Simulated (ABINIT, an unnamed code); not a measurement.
# A GW chain in ABINIT: MgO (P6_3mc), part 2 of 3

Wanted: ground state, empty states, screening and self-energy for MgO (P6_3mc).

ABINIT 10.8.3; PBEsol and many-body steps on it, plane waves. Known limits of the many-body steps: not at the basis limit; coarse k mesh.

So far. Step 2 (Ground state): The gap is direct, at Γ.

### Step 3. Bands along the symmetry lines

Level of this step: DFT, PBEsol, plane waves, norm-conserving pseudopotentials (ABINIT).

Levels along a band path, at the cheap level, show where the edges lie and whether the meshes to come will hold them.

run.abi

```
acell 3*1.0 Angstrom
rprim 
  3.307786986490 0.000000000027 0.000000000000
  -1.653893493269 2.864627560595 0.000000000000
  0.000000000000 0.000000000000 4.982881670000
ntypat 2
znucl 12 8
natom 4
typat 1 1 2 2
xred 
  0.333333333333 0.666666666667 0.002159740000
  0.666666666667 0.333333333333 0.502159740000
  0.333333333333 0.666666666667 0.402440260000
  0.666666666667 0.333333333333 0.902440260000
pp_dirpath "pseudos"
pseudos "Mg.upf, O.upf"
ecut 38
iscf -2
irdden 1
kptopt 0
nkpt 75
kpt 
  0.00000000 0.00000000 0.00000000
  0.06250000 0.00000000 0.00000000
  0.12500000 0.00000000 0.00000000
  0.18750000 0.00000000 0.00000000
  0.25000000 0.00000000 0.00000000
  0.31250000 0.00000000 0.00000000
  0.37500000 0.00000000 0.00000000
  0.43750000 0.00000000 0.00000000
  0.50000000 0.00000000 0.00000000
  0.47916667 0.04166667 0.00000000
  0.45833333 0.08333333 0.00000000
  0.43750000 0.12500000 0.00000000
  0.41666666 0.16666666 0.00000000
  0.39583333 0.20833333 0.00000000
  0.37500000 0.25000000 0.00000000
  0.35416666 0.29166666 0.00000000
  0.33333333 0.33333333 0.00000000
  0.29166666 0.29166666 0.00000000
  0.25000000 0.25000000 0.00000000
  0.20833333 0.20833333 0.00000000
  0.16666666 0.16666666 0.00000000
  0.12500000 0.12500000 0.00000000
  0.08333333 0.08333333 0.00000000
  0.04166667 0.04166667 0.00000000
  0.00000000 0.00000000 0.00000000
  0.00000000 0.00000000 0.06250000
  0.00000000 0.00000000 0.12500000
  0.00000000 0.00000000 0.18750000
  0.00000000 0.00000000 0.25000000
  0.00000000 0.00000000 0.31250000
  0.00000000 0.00000000 0.37500000
  0.00000000 0.00000000 0.43750000
  0.00000000 0.00000000 0.50000000
  0.06250000 0.00000000 0.50000000
  0.12500000 0.00000000 0.50000000
  0.18750000 0.00000000 0.50000000
  0.25000000 0.00000000 0.50000000
  0.31250000 0.00000000 0.50000000
  0.37500000 0.00000000 0.50000000
  0.43750000 0.00000000 0.50000000
  0.50000000 0.00000000 0.50000000
  0.47916667 0.04166667 0.50000000
  0.45833333 0.08333333 0.50000000
  0.43750000 0.12500000 0.50000000
  0.41666666 0.16666666 0.50000000
  0.39583333 0.20833333 0.50000000
  0.37500000 0.25000000 0.50000000
  0.35416666 0.29166666 0.50000000
  0.33333333 0.33333333 0.50000000
  0.29166666 0.29166666 0.50000000
  0.25000000 0.25000000 0.50000000
  0.20833333 0.20833333 0.50000000
  0.16666666 0.16666666 0.50000000
  0.12500000 0.12500000 0.50000000
  0.08333333 0.08333333 0.50000000
  0.04166667 0.04166667 0.50000000
  0.00000000 0.00000000 0.50000000
  0.50000000 0.00000000 0.50000000
  0.50000000 0.00000000 0.43750000
  0.50000000 0.00000000 0.37500000
  0.50000000 0.00000000 0.31250000
  0.50000000 0.00000000 0.25000000
  0.50000000 0.00000000 0.18750000
  0.50000000 0.00000000 0.12500000
  0.50000000 0.00000000 0.06250000
  0.50000000 -0.00000000 0.00000000
  0.33333333 0.33333333 0.50000000
  0.33333333 0.33333333 0.43750000
  0.33333333 0.33333333 0.37500000
  0.33333333 0.33333333 0.31250000
  0.33333333 0.33333333 0.25000000
  0.33333333 0.33333333 0.18750000
  0.33333333 0.33333333 0.12500000
  0.33333333 0.33333333 0.06250000
  0.33333333 0.33333333 0.00000000
istwfk *1
nband 23
nbdbuf 2
tolwfr 1e-08
nstep 40
prtwf 0
prtvol 0
indata_prefix "in"
outdata_prefix "out"
tmpdata_prefix "tmp"
```

Command:

```sh
OMP_NUM_THREADS=1 mpirun -n 4 abinit run.abi > log
```

Numbers of over 12 decimals in the logs are rounded to 6 here.

Log:

```text
.Version 10.8.3 of ABINIT. v10.8.2 released Aug 2026.

 Symmetries : space group P6_3 m c (#186); Bravais hP (primitive hexag.)
[... echo of the input left out ...]
== DATASET  1 ==================================================================
-   mpi_nproc: 4, omp_nthreads: 1 (-1 if OMP is not activated)

--- !DatasetInfo
iteration_state: {dtset: 1, }
dimensions: {natom: 4, nkpt: 75, mband: 23, nsppol: 1, nspinor: 1, nspden: 1, mpw: 3594, }
cutoff_energies: {ecut:  38.0, pawecutdg:  -1.0, }
electrons: {nelect:   3.20000000E+01, charge:   0.00000000E+00, occopt:   1.00000000E+00, tsmear:   1.00000000E-02, }

 Real(R)+Recip(G) space primitive vectors, cartesian coordinates (Bohr,Bohr^-1):
 R(1)=  6.2508115  0.0000000  0.0000000  G(1)=  0.1599792  0.0923641  0.0000000
 R(2)= -3.1254057  5.4133615  0.0000000  G(2)=  0.0000000  0.1847281  0.0000000
 R(3)=  0.0000000  0.0000000  9.4162817  G(3)=  0.0000000  0.0000000  0.1061990
 Unit cell volume ucvol=  3.1862722E+02 bohr^3
 Angles (23,13,12)=  9.00000000E+01  9.00000000E+01  1.20000000E+02 degrees

 getcut: wavevector=  0.0000  0.0000  0.0000  ngfft=  36  36  54
         ecut(hartree)=     38.000   => boxcut(ratio)=   2.06660

--- Pseudopotential description ------------------------------------------------
- Mg Generated using ONCVPSP code by D. R. Hamann
- 12.00000  10.00000  180301                  znucl, zion, pspdat
12 -116133 1 -1 1510                          pspcod,pspxc,lmax,lloc,mmax
     nproj     2     2     0
  pspatm : epsatm=    9.18226799
         --- l  ekb(1:nproj) -->
             0    2.230603   -0.826587
             1   -6.503151   -2.501445
 pspatm: atomic psp has been read  and splines computed

- O Generated using ONCVPSP code by D. R. Hamann
-  8.00000   6.00000  180301                  znucl, zion, pspdat
12 -116133 2 -1 936                           pspcod,pspxc,lmax,lloc,mmax
     nproj     2     2     1
  pspatm : epsatm=    6.22910120
         --- l  ekb(1:nproj) -->
             0    6.050032    0.820363
[...]
2   -1.335834
 pspatm: atomic psp has been read  and splines computed

--------------------------------------------------------------------------------

================================================================================
 prteigrs : about to open file out_EIG
 Non-SCF case, kpt    1 (  0.00000  0.00000  0.00000), residuals and eigenvalues=
  6.92E-09  1.60E-09  3.43E-09  8.77E-09  5.67E-09  8.45E-09  2.09E-09  5.26E-09
  1.54E-09  5.93E-09  1.45E-09  3.11E-09  4.94E-09  5.00E-09  6.58E-09  5.94E-09
  2.13E-09  2.88E-09  5.84E-09  4.84E-09  3.97E-09  8.49E-06  3.26E-04
 -2.5454E+00 -2.5452E+00 -1.3339E+00 -1.3320E+00 -1.3317E+00 -1.3317E+00
 -1.3314E+00 -1.3314E+00 -5.1013E-01 -4.7903E-01 -3.8855E-02  5.4033E-02
  5.4033E-02  6.6665E-02  6.6665E-02  8.3006E-02  2.0666E-01  3.9239E-01
  4.5845E-01  5.9763E-01  5.9763E-01  6.6827E-01  6.8428E-01
[...]
4.5188E-01  4.5188E-01  5.6271E-01  5.6271E-01  5.6356E-01
 Non-SCF case, kpt   75 (  0.33333  0.33333  0.00000), residuals and eigenvalues=
[...]
-1.3323E+00 -1.3318E+00 -4.7848E-01 -4.7848E-01 -2.0141E-02  1.0549E-02
  1.0549E-02  3.5105E-02  3.7875E-02  3.7875E-02  3.8208E-01  3.8514E-01
  4.5217E-01  4.5217E-01  5.6203E-01  5.6346E-01  5.6346E-01

--- !ResultsGS
iteration_state: {dtset: 1, }
comment   : Summary of ground state results
lattice_vectors:
- [  6.2508115,   0.0000000,   0.0000000, ]
- [ -3.1254057,   5.4133615,   0.0000000, ]
- [  0.0000000,   0.0000000,   9.4162817, ]
lattice_lengths: [   6.25081,    6.25081,    9.41628, ]
lattice_angles: [ 90.000,  90.000, 120.000, ] # degrees, (23, 13, 12)
lattice_volume:   3.1862722E+02
convergence: {deltae:  0.000E+00, res2:  0.000E+00, residm:  9.914E-09, diffor:  0.000E+00, }
etotal    :  -1.51806572E+02
entropy   :   0.00000000E+00
fermie    :   8.30057598E-02
cartesian_stress_tensor: null
pressure_GPa: null
xred      :
- [  3.3333E-01,   6.6667E-01,   2.1597E-03, Mg]
- [  6.6667E-01,   3.3333E-01,   5.0216E-01, Mg]
- [  3.3333E-01,   6.6667E-01,   4.0244E-01,  O]
- [  6.6667E-01,   3.3333E-01,   9.0244E-01,  O]
cartesian_forces: null
force_length_stats: {min: null, max: null, mean: null, }

 Integrated electronic density in atomic spheres:
 ------------------------------------------------
 Atom  Sphere_radius  Integrated_density
[...]
================================================================================

 ----iterations are completed or convergence reached----

 Mean square residual over all n,k,spin=   40.294E-10; max=  99.135E-10
 reduced coordinates (array xred) for    4 atoms
[...]
0.333333333333      0.666666666667      0.402440260000
       0.666666666667      0.333333333333      0.902440260000

 cartesian coordinates (angstrom) at end:
    1     -1.6e-11     1.909752     0.010762
    2      1.653893     0.954876     2.502203
    3     -1.6e-11     1.909752     2.005312
    4      1.653893     0.954876     4.496753
 length scales=  1.889726125908  1.889726125908  1.889726125908 bohr
              =  1.000000000000  1.000000000000  1.000000000000 angstroms
 prteigrs : about to open file out_EIG
 Eigenvalues (hartree) for nkpt=  75  k points:
 kpt#   1, nband= 23, wtk=  1.00000, kpt=  0.0000  0.0000  0.0000 (reduced coord)
[...]
kpt#   2, nband= 23, wtk=  1.00000, kpt=  0.0625  0.0000  0.0000 (reduced coord)
[...]
kpt#   3, nband= 23, wtk=  1.00000, kpt=  0.1250  0.0000  0.0000 (reduced coord)
[...]
kpt#  74, nband= 23, wtk=  1.00000, kpt=  0.3333  0.3333  0.0625 (reduced coord)
[...]
0.38226    0.38545    0.45188    0.45188    0.56271    0.56271    0.56356
 kpt#  75, nband= 23, wtk=  1.00000, kpt=  0.3333  0.3333  0.0000 (reduced coord)
  -2.54526   -2.54526   -1.33286   -1.33286   -1.33235   -1.33230   -1.33230   -1.33178
  -0.47848   -0.47848   -0.02014    0.01055    0.01055    0.03511    0.03787    0.03787
   0.38208    0.38514    0.45217    0.45217    0.56203    0.56346    0.56346

== END DATASET(S) ==============================================================
================================================================================

 -outvars: echo values of variables after computation  --------
            nband          23
             nkpt          75
          spgroup         186
 [... the other variables as echoed above ...]

 Calculation completed.
```

This step gave:

| Quantity | Value |
| --- | --- |
| gap | 3.365 eV |
| k of the valence top | 0, 0, 0 |
| k of the conduction bottom | 0, 0, 0 |
| least direct gap | 3.365 eV |

The gap is 3.365 eV, as in the run before at this level.

The electronic bands at the labelled points (eV, zero at the top of the highest filled band):

```
    point  band 13  band 14  band 15  band 16  band 17  band 18  band 19  band 20
        Γ    -0.79    -0.44    -0.44     0.00     3.36     8.42    10.22    14.00
  halfway    -1.51    -1.09    -0.46    -0.24     5.46     9.17     9.94    11.09
        M    -1.78    -1.32    -0.84    -0.52     7.62     7.97     9.11    10.66
  halfway    -1.72    -1.56    -0.93    -0.87     7.89     8.19     9.31    10.60
        K    -1.97    -1.30    -1.23    -1.23     8.14     8.22    10.05    10.05
  halfway    -1.81    -1.07    -0.65    -0.33     5.96     9.04    10.32    10.62
        Γ    -0.79    -0.44    -0.44     0.00     3.36     8.42    10.22    14.00
  halfway    -0.74    -0.74    -0.50    -0.50     4.26     7.48    11.22    14.05
        A    -0.62    -0.62    -0.62    -0.62     5.88     5.88    13.10    13.10
  halfway    -0.81    -0.81    -0.79    -0.79     6.79     6.79    11.47    11.47
        L    -0.95    -0.95    -0.73    -0.73     7.24     7.24    10.69    10.69
  halfway    -1.55    -1.55    -0.48    -0.48     7.71     7.71    10.38    10.38
        H    -2.14    -2.14    -0.39    -0.39     8.33     8.33     9.81     9.81
  halfway    -1.08    -1.08    -0.65    -0.65     7.04     7.04    11.22    11.22
        A    -0.62    -0.62    -0.62    -0.62     5.88     5.88    13.10    13.10
jump to L    -0.95    -0.95    -0.73    -0.73     7.24     7.24    10.69    10.69
  halfway    -1.36    -1.22    -0.65    -0.59     7.34     7.52    10.05    10.73
        M    -1.78    -1.32    -0.84    -0.52     7.62     7.97     9.11    10.66
jump to H    -2.14    -2.14    -0.39    -0.39     8.33     8.33     9.81     9.81
  halfway    -2.41    -1.57    -0.72    -0.72     8.21     8.31     9.93     9.93
        K    -1.97    -1.30    -1.23    -1.23     8.14     8.22    10.05    10.05
```

The electronic bands as a text plot (rows in eV, shown from -8.0 to 9.4 only):

```
    9.0 | +++++++++     +++++                               +
    8.3 |+    ++++++++++     +++              +++           +++++
    7.6 |      ++++    +        +        +++++   ++     +++++
    6.8 |     +         +        +   ++++          ++   +
    6.1 |    +           +        +++                +++
    5.4 |   +             +      +
    4.7 |  +
    3.9 | +                +++ ++
    3.2 |+                    +
    2.5 |
    1.8 |
    1.0 |
    0.3 |*                   **
   -0.4 |**********    ***************   **********************
   -1.1 |*************************   ********     ***   *****  **
   -1.9 |  ****************       ***        *****    **   **** *
   -2.6 |   *** *  ********      *   ***     *********   ********
   -3.3 |***   ****        ******       *****           *****
   -4.0 |
   -4.7 |
   -5.5 |
   -6.2 |
   -6.9 |
   -7.6 |
         Γ      M    K        Γ   A       L    H       A|L M|H  K
```

### Step 4. Empty states on the mesh, 3×3×2 mesh, 62 bands

The sums over transitions need many empty states on a uniform mesh; this step solves for them.

run.abi

```
acell 3*1.0 Angstrom
rprim 
  3.307786986490 0.000000000027 0.000000000000
  -1.653893493269 2.864627560595 0.000000000000
  0.000000000000 0.000000000000 4.982881670000
ntypat 2
znucl 12 8
natom 4
typat 1 1 2 2
xred 
  0.333333333333 0.666666666667 0.002159740000
  0.666666666667 0.333333333333 0.502159740000
  0.333333333333 0.666666666667 0.402440260000
  0.666666666667 0.333333333333 0.902440260000
pp_dirpath "pseudos"
pseudos "Mg.upf, O.upf"
ecut 38
ngkpt 3 3 2
nshiftk 1
shiftk 0 0 0
kptopt 1
chksymbreak 0
iscf -2
irdden 1
istwfk *1
nband 62
nbdbuf 4
tolwfr 1e-09
nstep 60
prtvol 0
indata_prefix "in"
outdata_prefix "out"
tmpdata_prefix "tmp"
```

Log:

```text
.Version 10.8.3 of ABINIT. v10.8.2 released Aug 2026.

 Symmetries : space group P6_3 m c (#186); Bravais hP (primitive hexag.)
[... echo of the input left out ...]
== DATASET  1 ==================================================================
-   mpi_nproc: 4, omp_nthreads: 1 (-1 if OMP is not activated)

--- !DatasetInfo
iteration_state: {dtset: 1, }
dimensions: {natom: 4, nkpt: 6, mband: 62, nsppol: 1, nspinor: 1, nspden: 1, mpw: 3588, }
cutoff_energies: {ecut:  38.0, pawecutdg:  -1.0, }
electrons: {nelect:   3.20000000E+01, charge:   0.00000000E+00, occopt:   1.00000000E+00, tsmear:   1.00000000E-02, }

 Real(R)+Recip(G) space primitive vectors, cartesian coordinates (Bohr,Bohr^-1):
 R(1)=  6.2508115  0.0000000  0.0000000  G(1)=  0.1599792  0.0923641  0.0000000
 R(2)= -3.1254057  5.4133615  0.0000000  G(2)=  0.0000000  0.1847281  0.0000000
 R(3)=  0.0000000  0.0000000  9.4162817  G(3)=  0.0000000  0.0000000  0.1061990
 Unit cell volume ucvol=  3.1862722E+02 bohr^3
 Angles (23,13,12)=  9.00000000E+01  9.00000000E+01  1.20000000E+02 degrees

 getcut: wavevector=  0.0000  0.0000  0.0000  ngfft=  36  36  54
         ecut(hartree)=     38.000   => boxcut(ratio)=   2.06660

--- Pseudopotential description ------------------------------------------------
- Mg Generated using ONCVPSP code by D. R. Hamann
- 12.00000  10.00000  180301                  znucl, zion, pspdat
12 -116133 1 -1 1510                          pspcod,pspxc,lmax,lloc,mmax
     nproj     2     2     0
  pspatm : epsatm=    9.18226799
         --- l  ekb(1:nproj) -->
             0    2.230603   -0.826587
             1   -6.503151   -2.501445
 pspatm: atomic psp has been read  and splines computed

- O Generated using ONCVPSP code by D. R. Hamann
-  8.00000   6.00000  180301                  znucl, zion, pspdat
12 -116133 2 -1 936                           pspcod,pspxc,lmax,lloc,mmax
     nproj     2     2     1
  pspatm : epsatm=    6.22910120
         --- l  ekb(1:nproj) -->
             0    6.050032    0.820363
[...]
2   -1.335834
 pspatm: atomic psp has been read  and splines computed

--------------------------------------------------------------------------------

================================================================================
 prteigrs : about to open file out_EIG
 Non-SCF case, kpt    1 (  0.00000  0.00000  0.00000), residuals and eigenvalues=
  6.67E-10  9.27E-10  3.88E-10  5.56E-10  3.77E-10  5.43E-10  2.76E-10  4.42E-10
  4.13E-10  5.07E-10  6.77E-10  4.98E-10  5.54E-10  1.93E-10  3.88E-10  2.39E-10
  2.11E-10  1.60E-10  3.70E-10  8.21E-11  5.78E-11  4.15E-10  1.94E-10  2.39E-10
[...]
8.72E-10  9.95E-10  1.82E-08  1.74E-06  1.03E-06  3.14E-05
 -2.5454E+00 -2.5452E+00 -1.3339E+00 -1.3320E+00 -1.3317E+00 -1.3317E+00
 -1.3314E+00 -1.3314E+00 -5.1013E-01 -4.7903E-01 -3.8855E-02  5.4033E-02
[...]
1.8138E+00  1.9650E+00  1.9766E+00  2.0032E+00  2.0591E+00  2.0592E+00
  2.0749E+00  2.0750E+00
 prteigrs : prtvol=0 or 1, do not print more k-points.

--- !ResultsGS
iteration_state: {dtset: 1, }
comment   : Summary of ground state results
lattice_vectors:
- [  6.2508115,   0.0000000,   0.0000000, ]
- [ -3.1254057,   5.4133615,   0.0000000, ]
- [  0.0000000,   0.0000000,   9.4162817, ]
lattice_lengths: [   6.25081,    6.25081,    9.41628, ]
lattice_angles: [ 90.000,  90.000, 120.000, ] # degrees, (23, 13, 12)
lattice_volume:   3.1862722E+02
convergence: {deltae:  0.000E+00, res2:  0.000E+00, residm:  9.946E-10, diffor:  0.000E+00, }
etotal    :  -1.51806572E+02
entropy   :   0.00000000E+00
fermie    :   8.30057598E-02
cartesian_stress_tensor: null
pressure_GPa: null
xred      :
- [  3.3333E-01,   6.6667E-01,   2.1597E-03, Mg]
- [  6.6667E-01,   3.3333E-01,   5.0216E-01, Mg]
- [  3.3333E-01,   6.6667E-01,   4.0244E-01,  O]
- [  6.6667E-01,   3.3333E-01,   9.0244E-01,  O]
cartesian_forces: null
force_length_stats: {min: null, max: null, mean: null, }

 Integrated electronic density in atomic spheres:
 ------------------------------------------------
 Atom  Sphere_radius  Integrated_density
[...]
================================================================================

 ----iterations are completed or convergence reached----

 Mean square residual over all n,k,spin=   42.061E-11; max=  99.465E-11
 reduced coordinates (array xred) for    4 atoms
[...]
0.333333333333      0.666666666667      0.402440260000
       0.666666666667      0.333333333333      0.902440260000

 cartesian coordinates (angstrom) at end:
    1     -1.6e-11     1.909752     0.010762
    2      1.653893     0.954876     2.502203
    3     -1.6e-11     1.909752     2.005312
    4      1.653893     0.954876     4.496753
 length scales=  1.889726125908  1.889726125908  1.889726125908 bohr
              =  1.000000000000  1.000000000000  1.000000000000 angstroms
 prteigrs : about to open file out_EIG
 Eigenvalues (hartree) for nkpt=   6  k points:
 kpt#   1, nband= 62, wtk=  0.05556, kpt=  0.0000  0.0000  0.0000 (reduced coord)
[...]
1.41550    1.41550    1.42055    1.42055    1.47236    1.47236    1.49373    1.57329
   1.61049    1.69624    1.69624    1.80637    1.80637    1.80722    1.81384    1.96502
   1.97660    2.00321    2.05915    2.05915    2.07489    2.07497
 prteigrs : prtvol=0 or 1, do not print more k-points.

== END DATASET(S) ==============================================================
================================================================================

 -outvars: echo values of variables after computation  --------
            nband          62
             nkpt           6
          spgroup         186
 [... the other variables as echoed above ...]

 Calculation completed.
```

This step gave:

```yaml
gap: 3.365 eV
k_of_the_valence_top: 0, 0, 0
k_of_the_conduction_bottom: 0, 0, 0
least_direct_gap: 3.365 eV
k_points_computed: 6
lowest_point_of_the_top_converged_band_above_the_valence_top: 47.22 eV
```

On this mesh the gap is 3.365 eV.

(Continued in part 3 of 3.)

[Paths, hosts, dates, memory and timing lines, banners, echoed tables and standing remarks are left out of the program output.]

[Logs are printed without paths, hosts, clocks, repeated set-up lines and the standing remarks that a program may print on its own settings, such as how far it seeks lower states.]

[Runs of the session that timed out or met a known fault of the program may be left out.]

[Hosts, paths, dates, database ids (printed as entryN), source tags and the programs' standing remarks are cut or masked in the printed files.]

[G0W0 gaps are taken among the corrected bands and points alone; a level outside them can change the order at an edge.]

[Where the unnamed code stands beside ABINIT at settings called matched, ABINIT's density can come from a denser mesh and the files from another edition; pairs whose starting gaps differed by over 0.03 eV were left out, so agreement reads better than it is.]
